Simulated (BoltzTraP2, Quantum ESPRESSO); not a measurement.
# K2Te: band edges, effective masses and transport, part 2 of 7

Wanted: the gap, valleys, effective masses and constant-relaxation-time transport of K2Te.

Quantum ESPRESSO 7.5; DFT LDA, scalar-relativistic, plane waves, GBRV ultrasoft pseudopotentials.

So far, gap on the ground-state mesh (eV): step 2 (a first look on a coarse mesh) 1.96.

The database entry behind the starting cell differs from later determinations by our own check (0.1 to 0.3 % short, probably kX units), so it need not match the best structure at ambient conditions.

### 3. Relaxing the structure

Band edges move by tens of meV for each per cent of volume, so cell and ions are relaxed before anything is read from the bands.

The input, relax.in:

```
&control
   calculation = 'vc-relax'
   prefix = 'x'
   outdir = './tmp'
   pseudo_dir = './pseudo'
   tprnfor = .true.
   tstress = .true.
   forc_conv_thr = 2.0d-05
   etot_conv_thr = 1.0d-07
   nstep = 40
/
&system
   ibrav = 0
   nat = 3
   ntyp = 2
   ecutwfc = 40.0
   ecutrho = 240.0
   occupations = 'fixed'
   nbnd = 14
/
&electrons
   conv_thr = 1.0d-11
   mixing_beta = 0.7
   electron_maxstep = 100
/
&ions
/
&cell
   press_conv_thr = 0.1
/
ATOMIC_SPECIES
 K      39.0983  K.upf
 Te    127.6000  Te.upf
CELL_PARAMETERS angstrom
     0.000000000    4.076000000    4.076000000
     4.076000000    0.000000000    4.076000000
     4.076000000    4.076000000    0.000000000
ATOMIC_POSITIONS crystal
 K      0.250000000   0.250000000   0.250000000
 K      0.750000000   0.750000000   0.750000000
 Te     0.000000000   0.000000000   0.000000000
K_POINTS automatic
 6 6 6 0 0 0
```

Run with:

```bash
$ OMP_NUM_THREADS=1 mpirun -n 4 pw.x -nk 4 -in relax.in > relax.out
```

Log:

```text
[banner, memory and clock lines left out]
Program PWSCF v.7.5

     Message from routine setup:
     using ibrav=0 with symmetry is DISCOURAGED, use correct ibrav instead

     G-vector sticks info

     bravais-lattice index     =            0
     lattice parameter (alat)  =      10.8930  a.u.
     unit-cell volume          =     913.9641 (a.u.)^3
     number of atoms/cell      =            3
     number of atomic types    =            2
     number of electrons       =        24.00
     number of Kohn-Sham states=           14
     kinetic-energy cutoff     =      40.0000  Ry
     charge density cutoff     =     240.0000  Ry
     scf convergence threshold =      1.0E-11
     mixing beta               =       0.7000
     number of iterations used =            8  plain     mixing
     energy convergence thresh.=      1.0E-07
     force convergence thresh. =      2.0E-05
     press convergence thresh. =      1.0E-01
     Exchange-correlation= SLA  PZ   NOGX NOGC
                           (   1   1   0   0   0   0   0)
     nstep                     =           40

     celldm(1)=  10.893013  celldm(2)=   0.000000  celldm(3)=   0.000000
     celldm(4)=   0.000000  celldm(5)=   0.000000  celldm(6)=   0.000000

     crystal axes: (cart. coord. in units of alat)
               a(1) = (   0.000000   0.707107   0.707107 )
               a(2) = (   0.707107   0.000000   0.707107 )
               a(3) = (   0.707107   0.707107   0.000000 )

     reciprocal axes: (cart. coord. in units 2 pi/alat)
               b(1) = ( -0.707107  0.707107  0.707107 )
               b(2) = (  0.707107 -0.707107  0.707107 )
               b(3) = (  0.707107  0.707107 -0.707107 )

     PseudoPot. # 1 for K  read from file:
     ./pseudo/K.upf
     Pseudo is Ultrasoft + core correction, Zval =  9.0
     Using radial grid of  841 points,  6 beta functions with:
                l(1) =   0
                l(2) =   0
                l(3) =   1
                l(4) =   1
                l(5) =   2
                l(6) =   2
     Q(r) pseudized with  6 coefficients,  rinner =    1.500   1.500   1.500
                                                       1.500   1.500

     PseudoPot. # 2 for Te read from file:
     ./pseudo/Te.upf
     Pseudo is Ultrasoft + core correction, Zval =  6.0
     Using radial grid of  891 points,  5 beta functions with:
                l(1) =   0
                l(2) =   0
                l(3) =   1
                l(4) =   1
                l(5) =   2
     Q(r) pseudized with  6 coefficients,  rinner =    1.800   1.800   1.800
                                                       1.800   1.800

     atomic species   valence    mass     pseudopotential
     K                 9.00    39.09830     K ( 1.00)
     Te                6.00   127.60000     Te( 1.00)

     48 Sym. Ops., with inversion, found

   Cartesian axes

     site n.     atom                  positions (alat units)
         1        K      tau(   1) = (   0.3535534   0.3535534   0.3535534  )
         2        K      tau(   2) = (   1.0606602   1.0606602   1.0606602  )
         3        Te     tau(   3) = (   0.0000000   0.0000000   0.0000000  )

     number of k points=    16
                       cart. coord. in units 2pi/alat
        k(    1) = (   0.0000000   0.0000000   0.0000000), wk =   0.0092593
        k(    2) = (   0.1178511   0.1178511  -0.1178511), wk =   0.0740741
        k(    3) = (   0.2357023   0.2357023  -0.2357023), wk =   0.0740741
        k(    4) = (  -0.3535534  -0.3535534   0.3535534), wk =   0.0370370
        k(    5) = (   0.2357023   0.0000000  -0.0000000), wk =   0.0555556
        k(    6) = (   0.3535534   0.1178511  -0.1178511), wk =   0.2222222
        k(    7) = (  -0.2357023  -0.4714045   0.4714045), wk =   0.2222222
        k(    8) = (  -0.1178511  -0.3535534   0.3535534), wk =   0.2222222
        k(    9) = (   0.0000000  -0.2357023   0.2357023), wk =   0.1111111
        k(   10) = (   0.4714045   0.0000000  -0.0000000), wk =   0.0555556
        k(   11) = (  -0.1178511  -0.5892557   0.5892557), wk =   0.2222222
        k(   12) = (  -0.0000000  -0.4714045   0.4714045), wk =   0.1111111
        k(   13) = (  -0.7071068   0.0000000   0.0000000), wk =   0.0277778
        k(   14) = (  -0.2357023  -0.4714045   0.7071068), wk =   0.2222222
        k(   15) = (  -0.1178511  -0.3535534   0.5892557), wk =   0.2222222
        k(   16) = (  -0.7071068   0.2357023   0.0000000), wk =   0.1111111

     Dense  grid:    57121 G-vectors     FFT dimensions: (  54,  54,  54)

     Smooth grid:    30923 G-vectors     FFT dimensions: (  45,  45,  45)

     Initial potential from superposition of free atoms

     starting charge      22.9942, renormalised to      24.0000
     Starting wfcs are   20 randomized atomic wfcs

     per-process dynamical memory:    45.9 Mb

     Self-consistent Calculation

     iteration #  1     ecut=    40.00 Ry     beta= 0.70
     Davidson diagonalization with overlap
     ethr =  1.00E-02,  avg # of iterations =  2.7

     total energy              =    -140.49884009 Ry
     estimated scf accuracy    <       0.40897263 Ry

     iteration #  2     ecut=    40.00 Ry     beta= 0.70
     Davidson diagonalization with overlap
     ethr =  1.70E-03,  avg # of iterations =  4.5

     total energy              =    -140.65594682 Ry
     estimated scf accuracy    <       0.12248068 Ry

     iteration #  3     ecut=    40.00 Ry     beta= 0.70
     Davidson diagonalization with overlap
     ethr =  5.10E-04,  avg # of iterations =  3.9

     total energy              =    -140.68219148 Ry
     estimated scf accuracy    <       0.00376757 Ry

     iteration #  4     ecut=    40.00 Ry     beta= 0.70
     Davidson diagonalization with overlap
     ethr =  1.57E-05,  avg # of iterations = 12.7

     total energy              =    -140.69018062 Ry
     estimated scf accuracy    <       0.00155463 Ry

     iteration #  5     ecut=    40.00 Ry     beta= 0.70
     Davidson diagonalization with overlap
     ethr =  6.48E-06,  avg # of iterations =  5.1

     total energy              =    -140.69049983 Ry
     estimated scf accuracy    <       0.00211310 Ry

     iteration #  6     ecut=    40.00 Ry     beta= 0.70
     Davidson diagonalization with overlap
     ethr =  6.48E-06,  avg # of iterations =  2.1

     total energy              =    -140.69065781 Ry
     estimated scf accuracy    <       0.00016928 Ry

     iteration #  7     ecut=    40.00 Ry     beta= 0.70
     Davidson diagonalization with overlap
     c_bands:  1 eigenvalues not converged
     ethr =  7.05E-07,  avg # of iterations =  6.4

[...]
1.500   1.500

     PseudoPot. # 2 for Te read from file:
     ./pseudo/Te.upf
     Pseudo is Ultrasoft + core correction, Zval =  6.0
     Using radial grid of  891 points,  5 beta functions with:
                l(1) =   0
                l(2) =   0
                l(3) =   1
                l(4) =   1
                l(5) =   2
     Q(r) pseudized with  6 coefficients,  rinner =    1.800   1.800   1.800
                                                       1.800   1.800

     atomic species   valence    mass     pseudopotential
     K                 9.00    39.09830     K ( 1.00)
     Te                6.00   127.60000     Te( 1.00)

     48 Sym. Ops., with inversion, found

   Cartesian axes

     site n.     atom                  positions (alat units)
         1        K      tau(   1) = (   0.3414724   0.3414724   0.3414724  )
         2        K      tau(   2) = (   1.0244172   1.0244172   1.0244172  )
         3        Te     tau(   3) = (  -0.0000000  -0.0000000   0.0000000  )

     number of k points=    16
                       cart. coord. in units 2pi/alat
[...]
k(    9) = (   0.0000000  -0.2440412   0.2440412), wk =   0.1111111
        k(   10) = (   0.4880824  -0.0000000   0.0000000), wk =   0.0555556
        k(   11) = (  -0.1220206  -0.6101030   0.6101030), wk =   0.2222222
        k(   12) = (  -0.0000000  -0.4880824   0.4880824), wk =   0.1111111
        k(   13) = (  -0.7321236  -0.0000000   0.0000000), wk =   0.0277778
        k(   14) = (  -0.2440412  -0.4880824   0.7321236), wk =   0.2222222
        k(   15) = (  -0.1220206  -0.3660618   0.6101030), wk =   0.2222222
        k(   16) = (  -0.7321236   0.2440412   0.0000000), wk =   0.1111111

     Dense  grid:    51493 G-vectors     FFT dimensions: (  54,  54,  54)

     Smooth grid:    27989 G-vectors     FFT dimensions: (  45,  45,  45)

     Initial potential from superposition of free atoms

     starting charge      22.9942, renormalised to      24.0000
     Starting wfcs are   20 randomized atomic wfcs

     per-process dynamical memory:    58.7 Mb

     Self-consistent Calculation

[...]
c_bands:  1 eigenvalues not converged
     c_bands:  1 eigenvalues not converged
     c_bands:  1 eigenvalues not converged
     c_bands:  1 eigenvalues not converged
[...]
c_bands:  1 eigenvalues not converged
[...]
total energy              =    -140.69374865 Ry
[...]
iteration # 12     ecut=    40.00 Ry     beta= 0.70
     Davidson diagonalization with overlap
     ethr =  3.08E-11,  avg # of iterations =  4.1

     total energy              =    -140.69374865 Ry
     estimated scf accuracy    <          1.5E-09 Ry

     iteration # 13     ecut=    40.00 Ry     beta= 0.70
     Davidson diagonalization with overlap
     ethr =  6.28E-12,  avg # of iterations =  4.2

     total energy              =    -140.69374866 Ry
     estimated scf accuracy    <          1.3E-10 Ry

     iteration # 14     ecut=    40.00 Ry     beta= 0.70
     Davidson diagonalization with overlap
     ethr =  5.32E-13,  avg # of iterations =  6.7

     total energy              =    -140.69374866 Ry
     estimated scf accuracy    <          1.1E-10 Ry

     iteration # 15     ecut=    40.00 Ry     beta= 0.70
     Davidson diagonalization with overlap
     ethr =  4.68E-13,  avg # of iterations =  2.0

     total energy              =    -140.69374866 Ry
     estimated scf accuracy    <          2.4E-11 Ry

     iteration # 16     ecut=    40.00 Ry     beta= 0.70
     Davidson diagonalization with overlap
     ethr =  1.00E-13,  avg # of iterations =  5.1

     total energy              =    -140.69374866 Ry
     estimated scf accuracy    <          1.3E-11 Ry

     iteration # 17     ecut=    40.00 Ry     beta= 0.70
     Davidson diagonalization with overlap
     ethr =  1.00E-13,  avg # of iterations =  2.0

     total energy              =    -140.69374866 Ry
     estimated scf accuracy    <          3.3E-13 Ry

     iteration # 18     ecut=    40.00 Ry     beta= 0.70
     Davidson diagonalization with overlap
     ethr =  1.00E-13,  avg # of iterations =  1.1

     total energy              =    -140.69374866 Ry
     estimated scf accuracy    <          1.9E-13 Ry

     iteration # 19     ecut=    40.00 Ry     beta= 0.70
     Davidson diagonalization with overlap
     ethr =  1.00E-13,  avg # of iterations =  1.0

     End of self-consistent calculation

          k = 0.0000 0.0000 0.0000 (  3527 PWs)   bands (ev):

[...]
k = 0.1220 0.1220-0.1220 (  3545 PWs)   bands (ev):

[...]
k = 0.2440 0.2440-0.2440 (  3500 PWs)   bands (ev):

[...]
k =-0.3661-0.3661 0.3661 (  3498 PWs)   bands (ev):

[...]
k = 0.2440-0.0000 0.0000 (  3543 PWs)   bands (ev):

[...]
k = 0.3661 0.1220-0.1220 (  3516 PWs)   bands (ev):

[...]
k =-0.2440-0.4881 0.4881 (  3521 PWs)   bands (ev):

[...]
k =-0.1220-0.3661 0.3661 (  3521 PWs)   bands (ev):

[...]
k = 0.0000-0.2440 0.2440 (  3521 PWs)   bands (ev):

   -26.7493 -26.7196 -10.5549 -10.4931 -10.4840 -10.4499 -10.4227 -10.3598
[...]
k = 0.4881-0.0000 0.0000 (  3519 PWs)   bands (ev):

   -26.7454 -26.7231 -10.5924 -10.5607 -10.5607 -10.3779 -10.3532 -10.3532
[...]
k =-0.1220-0.6101 0.6101 (  3497 PWs)   bands (ev):

   -26.7405 -26.7277 -10.6366 -10.5586 -10.5551 -10.3643 -10.3610 -10.3425
[...]
k =-0.0000-0.4881 0.4881 (  3498 PWs)   bands (ev):

   -26.7341 -26.7341 -10.6297 -10.5388 -10.5216 -10.4023 -10.3930 -10.3361
    -6.2081   1.6946   1.8035   2.2574   5.7286   6.9994

          k =-0.7321-0.0000 0.0000 (  3490 PWs)   bands (ev):

   -26.7415 -26.7266 -10.6611 -10.5708 -10.5708 -10.3465 -10.3465 -10.3258
    -6.1949   1.3267   2.2542   2.2542   5.2171   6.5247

          k =-0.2440-0.4881 0.7321 (  3513 PWs)   bands (ev):

   -26.7416 -26.7268 -10.5990 -10.5562 -10.5075 -10.4136 -10.3846 -10.3474
    -6.2386   1.5489   2.0406   2.2327   5.8199   7.2304

          k =-0.1220-0.3661 0.6101 (  3518 PWs)   bands (ev):

   -26.7341 -26.7341 -10.6240 -10.5694 -10.4625 -10.4613 -10.3545 -10.3511
    -6.2081   1.6561   1.8594   2.2393   5.7276   7.1711

          k =-0.7321 0.2440 0.0000 (  3506 PWs)   bands (ev):

   -26.7378 -26.7303 -10.6501 -10.5821 -10.5163 -10.4045 -10.3418 -10.3309
    -6.1943   1.5318   1.9893   2.2303   5.4383   6.9318

     highest occupied, lowest unoccupied level (ev):     2.2574    4.4441

!    total energy              =    -140.69374866 Ry
     estimated scf accuracy    <          3.1E-14 Ry

     The total energy is the sum of the following terms:
     one-electron contribution =     -58.62490973 Ry
     hartree contribution      =      34.75029807 Ry
     xc contribution           =     -32.29821092 Ry
     ewald contribution        =     -84.52092608 Ry

     convergence has been achieved in  19 iterations

     Forces acting on atoms (cartesian axes, Ry/au):

     atom    1 type  1   force =    -0.00000000    0.00000000    0.00000000
     atom    2 type  1   force =    -0.00000000   -0.00000000    0.00000000
     atom    3 type  2   force =     0.00000000    0.00000000   -0.00000000

     Total force =     0.000000     Total SCF correction =     0.000000

     Computing stress (Cartesian axis) and pressure

          total   stress  (Ry/bohr**3)                   (kbar)     P=       -3.31
  -0.00002251   0.00000000   0.00000000           -3.31        0.00        0.00
   0.00000000  -0.00002251   0.00000000            0.00       -3.31        0.00
   0.00000000   0.00000000  -0.00002251            0.00        0.00       -3.31

     XML data file, charge density, pseudopotentials, collected wavefunctions
```

The job ended after 71 s (4 MPI ranks of Arm Neoverse V2, shared host; peak memory 0.14 GiB).

Relaxation path:

| step | energy less that of the first step (eV) | largest force (eV/Å) | volume (Å³) |
| --- | --- | --- | --- |
| 1 | 0.0000 | 0.0000 | 135.44 |
| 2 | -0.0132 | 0.0000 | 134.20 |
| 3 | -0.0310 | 0.0000 | 132.37 |
| 4 | -0.0528 | 0.0000 | 129.66 |
| 5 | -0.0740 | 0.0000 | 125.65 |
| 6 | -0.0801 | 0.0000 | 121.72 |
| 7 | -0.0802 | 0.0000 | 122.03 |
| 8 | -0.0802 | 0.0000 | 122.02 |
| 9 | -0.0404 | 0.0000 | 122.02 |

| conventional cell, symmetrised | before | after | change |
| --- | --- | --- | --- |
| a (Å) | 8.152 | 7.873 | -3.4 % |
| b (Å) | 8.152 | 7.873 | -3.4 % |
| c (Å) | 8.152 | 7.873 | -3.4 % |
| volume (Å³/atom) | 45.15 | 40.67 | -9.9 % |

Final coordinates:

```
K Te
1.0
     0.00000    3.93672    3.93672
     3.93672    0.00000    3.93672
     3.93672    3.93672    0.00000
K Te
2 1
Cartesian
  1.9684 1.9684 1.9684
  5.9051 5.9051 5.9051
  0.0000 0.0000 0.0000
```

This step gave:

```
free energy                  : -1914.2360 eV
energy per atom              : -638.0787 eV
volume per atom              : 40.67 Å³
pressure                     : -0.331 GPa
gap on the ground-state mesh : 2.187 eV
```

The cell shrank by 9.9 % in volume.

(Continued in part 3 of 7.)

[Launcher and loader lines and one remark on files are left out of these logs.]

[Logs are printed without paths, hosts, clocks, repeated set-up lines and the standing remarks that a program may print on its own settings, such as how far it seeks lower states.]

[Hosts, paths, dates, database ids (printed as entryN), source tags and the programs' standing remarks are cut or masked in the printed files.]
